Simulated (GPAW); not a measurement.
# Li K ELNES/XANES of LiYMo3O8 (P3m1) from DFT, part 2 of 2

What does one-electron theory with a core hole give for the Li K edge of LiYMo3O8 (P3m1)?

GPAW 26.7.0; X-ray absorption from dipole matrix elements to empty bands, plane-wave PAW LDA.

So far. Step 2 (Ground state of the crystal): The mesh shows no gap, so the system is treated as a metal and the core electron is put at the Fermi level (neutral cell).

## 4. Spectrum with XCH, Li atom 13

The holes are 5.0 Å apart. In GPAW the data set carries the hole's charge, so charge=0 means a charged cell and charge=-1 a neutral one. The excited electron is kept in the cell, where it fills the lowest empty states and screens the hole. After the field has converged, empty bands are computed with the density fixed and the dipole matrix elements are summed.

The absorber has 1 O at 1.77 Å and 3 O at 1.94 Å (distorted tetrahedral, site symmetry 3m).

The input, xas.py:

```python
import numpy as np
from ase import Atoms
from ase.parallel import parprint, paropen
from gpaw import GPAW, PW, FermiDirac, Mixer, MixerDif, setup_paths
from gpaw.test import gen
setup_paths.insert(0, '.')
gen('Li', name='fch1s', xcname='LDA', corehole=(1, 0, 1), write_xml=True)
from gpaw.mpi import world
world.barrier()

atoms = Atoms('Mo3YO8Li',
    cell=[[0, 0, -4.962656],
     [3.14077797, -5.43998702, 0],
     [-3.14077797, -5.43998702, 0]],
    scaled_positions=[[0.752446, 0.3387, 0.83065],
     [0.752446, 0.83065, 0.3387],
     [0.752446, 0.83065, 0.83065],
     [0.251992, 0.33333333, 0.33333333],
     [0.51763, 0.694931, 0.1525345],
     [0.51763, 0.1525345, 0.1525345],
     [0.51763, 0.1525345, 0.694931],
     [0.535275, 0.66666667, 0.66666667],
     [0.958275, 0.992025, 0.5039875],
     [0.958275, 0.5039875, 0.5039875],
     [0.958275, 0.5039875, 0.992025],
     [0.959373, 0, 0],
     [0.316305, 0, 0]],
    pbc=True)
atoms.calc = calc = GPAW(legacy_gpaw=True, mode=PW(500, force_complex_dtype=True), xc='LDA', setups={12: 'fch1s'},
    kpts={'size': (5, 5, 5), 'gamma': True}, occupations=FermiDirac(0.1),
    charge=-1, mixer=Mixer(0.1, 5, 50), maxiter=150,
    convergence={'density': 0.0001, 'eigenstates': 1e-6}, txt='scf.txt')
energy = atoms.get_potential_energy() + calc.get_reference_energy()
ef = calc.get_fermi_level()
out = dict(energy=energy, fermi=ef, forces=atoms.get_forces().tolist())
parprint(f'all-electron energy {energy:.4f} eV, Fermi level {ef:.4f} eV')
ev = np.array([[calc.get_eigenvalues(k, s) for k in range(len(calc.get_ibz_k_points()))] for s in range(calc.get_number_of_spins())])
out['homo'], out['lumo'], out['counts'] = ev[ev < ef].max(), ev[ev > ef].min(), sorted(set((ev < ef).sum((0, 2)).tolist()))
out['filled'] = (ev[:, 0] < ef).sum(1).tolist()

from ase.units import Ha
from gpaw.xas import dipole_matrix_elements
nb = int(calc.get_number_of_electrons() / 2) + 124
top, nb = nb, nb + 8 + nb // 12
nscf = calc.fixed_density(kpts={'size': (6, 6, 6), 'gamma': True}, nbands=nb,
    convergence={'bands': top, 'eigenstates': 5e-3}, maxiter=60, txt='nscf.txt')
cell = atoms.cell.array
ops = [cell.T @ U.T @ np.linalg.inv(cell.T) for U in nscf.wfs.kd.symmetry.op_scc]
E = np.arange(-6, 34, 0.1)
fwhm = np.interp(E, [4, 25], [0.9, 3.5])
Y, X, zero, highest = 0, 0, 1e9, 1e9
for spin in range(nscf.get_number_of_spins()):
    wfs = nscf.wfs
    mine = wfs.bd.get_slice()  # this rank's bands
    A = dipole_matrix_elements(wfs.setups[12])
    eps = np.zeros((wfs.kd.nibzkpts, nb))
    d = np.zeros((3, A.shape[1], wfs.kd.nibzkpts, nb), complex)
    for kpt in wfs.kpt_u:
        if kpt.s == spin and 12 in kpt.P_ani:
            eps[kpt.k, mine] = kpt.eps_n * Ha
            d[:, :, kpt.k, mine] = (kpt.weight * wfs.nspins / 2) ** 0.5 * np.inner(A, kpt.P_ani[12])
    world.sum(eps)
    world.sum(d)
    T = np.einsum('amkn,bmkn->abkn', d, d.conj()).real
    T = sum(np.einsum('ai,ijkn,bj->abkn', R, T, R) for R in ops) / len(ops)
    empty = eps > ef
    zero, highest = min(zero, eps[empty].min()), min(highest, eps[:, top - 1].min())
    lines = [(eps, T, empty)] if spin == 0 else lines + [(eps, T, empty)]
for eps, T, empty in lines:
    f = np.einsum('aakn->akn', T).reshape(3, -1)
    x = eps.ravel() - zero
    w = np.interp(x, E, fwhm) / 2.35482
    g = np.exp(-0.5 * ((E[:, None] - x) / w) ** 2) / (w * (2 * np.pi) ** 0.5)
    Y = Y + (f * empty.ravel()) @ g.T
    X = X + (f * ~empty.ravel()) @ g.T
out.update(E=E.round(2).tolist(), xas=Y.tolist(), xes=X.tolist(), zero=zero, valid=highest - zero, nk=len(eps), nb=nb)
for i in range(0, len(E), 10):
    parprint(f'{E[i]:7.2f}', *(f'{v:10.3e}' for v in Y[:, i]))
import json
with paropen('out.json', 'w') as f:
    json.dump(out, f)
```

The run is started by

```sh
OMP_NUM_THREADS=1 mpirun -n 4 gpaw python xas.py
```

Numbers of over 12 decimals in the logs are rounded to 6 here.

What it wrote:

```text
Input parameters:
  charge: -1
  convergence: {density: 0.0001,
                eigenstates: 1e-06}
  kpts: {gamma: True,
         size: (5, 5, 5)}
  maxiter: 150
  mixer: {backend: pulay,
          beta: 0.1,
          method: separate,
          nmaxold: 5,
          weight: 50}
  mode: {ecut: 500.0,
         force_complex_dtype: True,
         name: pw}
  occupations: {fixmagmom: False,
                name: fermi-dirac,
                width: 0.1}
  setups: {12: fch1s}

Initialize ...

[... PAW data sets ...]

Reference energy: -438402.810282  # eV

Spin-paired calculation

[... convergence settings ...]
Symmetries present (total): 6
  [... symmetry matrices ...]

125 k-points: 5 x 5 x 5 Monkhorst-Pack grid
19 k-points in the irreducible part of the Brillouin zone
       k-points in crystal coordinates                weights
   0:     0.00000000    0.00000000    0.00000000          1/125
   1:     0.00000000    0.20000000    0.20000000          6/125
   2:     0.00000000    0.40000000   -0.20000000          6/125
   3:     0.00000000    0.40000000    0.20000000          6/125
   4:     0.00000000    0.40000000    0.40000000          6/125
   5:     0.20000000    0.00000000    0.00000000          2/125
   6:     0.20000000    0.20000000    0.00000000          6/125
   7:     0.20000000    0.20000000    0.20000000          6/125
   8:     0.20000000    0.40000000   -0.20000000         12/125
   9:     0.20000000    0.40000000    0.00000000          6/125
          ...
  18:     0.40000000    0.40000000    0.40000000          6/125

Wave functions: Plane wave expansion
  Cutoff energy: 500.000 eV
  Number of coefficients (min, max): 4270, 4387
  Pulay-stress correction: 0.000000 eV/Ang^3 (de/decut=0.000000)
  Using FFTW library
  Wavefunction extrapolation:
    Improved wavefunction reuse through dual PAW basis

Occupation numbers: Fermi-Dirac:
  width: 0.1000  # eV

Eigensolver
   Davidson(niter=2)

Densities:
  Coarse grid: 27*35*35 grid
  Fine grid: 54*70*70 grid
  Total Charge: 0.000000

Density mixing:
  Method: separate
  Backend: pulay
  Linear mixing parameter: 0.1
  old densities: 5
  Width of damping distribution: 1.1
  Damping of long wavelength oscillations: 50

[... Hamiltonian set-up ...]
Number of atoms: 13
Number of atomic orbitals: 88
Number of bands in calculation: 66
Number of valence electrons: 103
Bands to converge: occupied

... initialized

Initializing position-dependent things.

Density initialized from atomic densities
Creating initial wave functions:
  66 bands from LCAO basis set

                 Li

               YO

          O      OO

            O
         Mo  O   Mo
           Mo
        O       O

Atomic positions and initial magnetic moments

Positions:
   0 Mo    -1.545106   -6.361249   -3.734131    ( 0.0000,  0.0000,  0.0000)
   1 Mo     1.545106   -6.361249   -3.734131    ( 0.0000,  0.0000,  0.0000)
   2 Mo    -0.000000   -9.037450   -3.734131    ( 0.0000,  0.0000,  0.0000)
   3 Y     -0.000000   -3.626658   -1.250550    ( 0.0000,  0.0000,  0.0000)
   4 O      1.703547   -4.610201   -2.568820    ( 0.0000,  0.0000,  0.0000)
   5 O      0.000000   -1.659571   -2.568820    ( 0.0000,  0.0000,  0.0000)
   6 O     -1.703547   -4.610201   -2.568820    ( 0.0000,  0.0000,  0.0000)
[...]
10 O     -1.532817   -8.138289   -4.755589    ( 0.0000,  0.0000,  0.0000)
  11 O      0.000000    0.000000   -4.761038    ( 0.0000,  0.0000,  0.0000)
  12 Li     0.000000    0.000000   -1.569713    ( 0.0000,  0.0000,  0.0000)

Unit cell:
           periodic     x           y           z      points  spacing
  1. axis:    yes    0.000000    0.000000   -4.962656    27     0.1838
  2. axis:    yes    3.140778   -5.439987    0.000000    35     0.1554
  3. axis:    yes   -3.140778   -5.439987    0.000000    35     0.1554

  Lengths:   4.962656   6.281556   6.281556
  Angles:   60.000000  90.000000  90.000000

Effective grid spacing dv^(1/3) = 0.1724

iter:   1  -145.999792
iter:   2  -133.936830   -0.43  -0.94
iter:   3  -127.315931   -0.06  -1.10
iter:   4  -127.331980   -0.78  -1.37
iter:   5  -127.922838   -1.22  -1.44
iter:   6  -127.502060   -0.68  -1.52
iter:   7  -127.035563   -2.17  -1.82
iter:   8  -126.978088   -2.34  -2.11
iter:   9  -126.977543   -3.21  -2.42
iter:  10  -126.969396c  -2.73  -2.52
iter:  11  -126.968229c  -3.79  -2.97
iter:  12  -126.967643c  -4.74  -3.12
iter:  13  -126.967508c  -4.61  -3.29
iter:  14  -126.967490c  -5.47  -3.58
iter:  15  -126.967463c  -5.59  -3.63
iter:  16  -126.967432c  -6.18c -3.95
iter:  17  -126.967446c  -6.65c -4.37c

Converged after 17 iterations.

Dipole moment: (-0.000000, -15.539510, -26.821188) |e|*Ang

Energy contributions relative to reference atoms: (reference = -438402.810282)

Kinetic:        -24.377881
Potential:      -10.377832
External:        +0.000000
XC:             -90.795276
Entropy (-ST):   -0.437402
Local:           -1.197755
SIC:             +0.000000
--------------------------
Free energy:   -127.186147
Extrapolated:  -126.967446

Showing only first 2 kpts
 Kpt  Band  Eigenvalues  Occupancy
  0    49      6.12491    1.99993
  0    50      6.88630    1.86083
  0    51      7.16324    0.91212
  0    52      7.16328    0.91189

  1    49      6.35902    1.99923
  1    50      6.98614    1.66257
  1    51      7.18599    0.80082
[...]
Fermi level: 7.14561

No gap
No difference between direct/indirect transitions

Forces in eV/Ang:
  0 Mo    2.10509   -1.21537   -0.58316
  1 Mo   -2.10509   -1.21537   -0.58316
  2 Mo    0.00000    2.43074   -0.58316
  3 Y     0.00000    0.00000    0.60253
  4 O     1.08151   -0.62441    1.36656
  5 O     0.00000    1.24881    1.36656
  6 O    -1.08151   -0.62441    1.36656
[...]
10 O    -0.28609   -0.16518    0.06518
 11 O     0.00000   -0.00000   -2.49833
 12 Li    0.00000   -0.00000   -0.48579
Scalar-relativistic atomic LDA calculation for Li (Lithium, Z=3)
Core hole in 1s state (1s occupation: 1.0)
300 radial gridpoints.
|------------------------------------------------|
|------------------------------------------------|
[... the atom generator's iteration count ...]

Energy contributions:
-------------------------
Kinetic:       +4.802428
XC:            -0.868730
Potential:     -8.792701
-------------------------
Total:         -4.859003

state      eigenvalue         ekin         rmax
-----------------------------------------------
1s^1.0 :    -3.111117     4.172383        0.342
2s^1.0 :    -0.451969     0.630045        2.146
2p^0.0 :    -0.373048     0.566752        1.896
-----------------------------------------------
(units: Bohr and Hartree)

Generating PAW setup
Kinetic energy of the core from tauc = 4.172937
Cutoffs:
rc(s)=2.000
rc(p)=2.000
rc(d)=2.000
rc(vbar)=1.800
rc(comp)=2.000
rc(nct)=2.000

Kinetic energy of the core states: 4.172383
Charge: 1.0
Core electrons: 1.0
Valence electrons: 1.0
Pseudo-core charge: 0.040575
Shape function alpha=2.500
Pseudo-electron charge 1.068451
state    eigenvalue         norm
--------------------------------
2s(1) :    -0.451969     1.027876
*s    :     0.548031
2p(0) :    -0.373048     0.945113
*p    :     0.626952
*d    :     0.000000
--------------------------------

Diagonalizing with gridspacing h=0.050

state   all-electron     PAW
-------------------------------
2s:      -0.451969    -0.451984
2p:      -0.373048    -0.373160
*d:                   -0.093511
*f:                   -0.020693
-------------------------------
all-electron energy -438529.7777 eV, Fermi level 7.1456 eV
[...]
31.00  1.231e-03  1.231e-03  9.708e-04
  32.00  1.153e-03  1.153e-03  9.007e-04
  33.00  1.036e-03  1.036e-03  7.965e-04
```

It took 2.2 min on 4 MPI ranks of Intel Xeon Platinum 8488C (Sapphire Rapids), shared host; peak memory 0.55 GiB; 8.6 min of CPU time.

The Li K spectrum, Li atom 13, excited-electron core hole (neutral cell) (energy from the lowest empty level; intensity scaled to a mean of 1 over the first 20 eV; polarised curves are means over the symmetry-equivalent atoms):

| E (eV) | isotropic | ε ⊥ c | ε ∥ c |
| --- | --- | --- | --- |
| -2.0 | 0.00 | 0.00 | 0.00 |
| -1.0 | 0.00 | 0.00 | 0.00 |
| 0.0 | 0.05 | 0.03 | 0.10 |
| 1.0 | 0.02 | 0.01 | 0.05 |
| 2.0 | 0.14 | 0.13 | 0.17 |
| 3.0 | 0.56 | 0.72 | 0.25 |
| 4.0 | 0.56 | 0.76 | 0.18 |
| 5.0 | 2.57 | 3.59 | 0.53 |
| 6.0 | 1.63 | 1.98 | 0.94 |
| 7.0 | 1.66 | 1.47 | 2.05 |
| 8.0 | 1.73 | 1.35 | 2.49 |
| 9.0 | 1.40 | 1.08 | 2.02 |
| 10.0 | 1.49 | 1.50 | 1.46 |
| 11.0 | 1.47 | 1.77 | 0.88 |
| 12.0 | 1.24 | 1.13 | 1.45 |
| 13.0 | 1.13 | 0.73 | 1.92 |
| 14.0 | 0.97 | 0.67 | 1.56 |
| 15.0 | 0.84 | 0.66 | 1.20 |
| 16.0 | 0.72 | 0.60 | 0.95 |
| 17.0 | 0.57 | 0.51 | 0.68 |
| 18.0 | 0.45 | 0.46 | 0.44 |
| 19.0 | 0.47 | 0.51 | 0.39 |
| 20.0 | 0.55 | 0.57 | 0.50 |
| 21.0 | 0.57 | 0.56 | 0.58 |
| 22.0 | 0.52 | 0.51 | 0.54 |
| 23.0 | 0.44 | 0.45 | 0.41 |
| 24.0 | 0.37 | 0.41 | 0.30 |
| 25.0 | 0.35 | 0.39 | 0.28 |
| 26.0 | 0.36 | 0.39 | 0.30 |
| 27.0 | 0.38 | 0.40 | 0.33 |
| 28.0 | 0.39 | 0.41 | 0.33 |
| 29.0 | 0.39 | 0.42 | 0.33 |
| 30.0 | 0.39 | 0.42 | 0.33 |
| 31.0 | 0.38 | 0.41 | 0.32 |
| 32.0 | 0.36 | 0.38 | 0.30 |

Main maxima below 24 eV (height): 3.4 eV (0.67), 5.3 eV (2.86), 7.5 eV (1.88), 10.5 eV (1.55) and 20.8 eV (0.57). A K edge sees empty p states on the absorber.

The total-energy difference is 56.23 eV. One term is added: -3.34 eV, since the hole is spin-paired here and a spin-polarised one costs that much less in the free atom (computed apart). The photon energy is then 52.89 eV. The tabulated edge of the element is 54.7 eV. The functional leaves an error in such absolute values: in the free atom LDA prices this hole 1.0 eV below PBE (computed apart), and PBE is itself good to a few eV.

## 5. Results

| Item | Value |
| --- | --- |
| absorber and edge | Li K, atom 13 of the ground-state input (counted from 1) |
| surroundings | 1 O at 1.77 Å and 3 O at 1.94 Å (distorted tetrahedral, site symmetry 3m) |
| highest intensity below 16 eV | 5.3 eV above the zero, height 2.86 |
| photon energy of the zero, with the added terms | 52.9 eV (raw 56.2 eV; LDA puts this hole about 1 eV below PBE, itself good to a few eV) |

**Reading.** The Li K edge of atom 13, with 1 O at 1.77 Å and 3 O at 1.94 Å (distorted tetrahedral, site symmetry 3m), has its highest intensity of the first 16 eV at 5.3 eV above the zero, near 58 eV in photon energy (LDA puts this hole about 1 eV below PBE, itself good to a few eV), 2.9 times the mean level of the first 20 eV (Gaussian full width 0.9 eV up to 4 eV, rising linearly to 3.5 eV at 25 eV). At the Li K edge of atom 13 polarisation matters most near 5.2 eV, where the curves differ by 3.4 on this scale. 1 further run of this session is left out of this account as redundant. The unit cell's mesh shows no gap over 0.35 eV. That is right for a metallic compound; for a small-gap or correlated insulator it would be the fault of the functional or of the assumed magnetic order, and the hole would be screened too well. The holes are only 5.0 Å apart, so the shape is probably not converged with cell size; no larger cell was run here. The structure is a computed Materials Project entry and may be a hypothetical form.

[Banner, clock and machine lines of the logs are left out without a mark of their own.]

[Logs are printed without paths, hosts, clocks, repeated set-up lines and the standing remarks that a program may print on its own settings, such as how far it seeks lower states.]

[Hosts, paths, dates, database ids (printed as entryN), source tags and the programs' standing remarks are cut or masked in the printed files.]

[Lists of maxima count a maximum above −3 eV only where it reaches 4 % of the highest in the window and stands out from its surroundings by 2 % of it (1.5 % where it reaches 55 %); shoulders and weaker maxima are passed over, and of the rest the first, up to two pre-edge ones and the few strongest are named.]
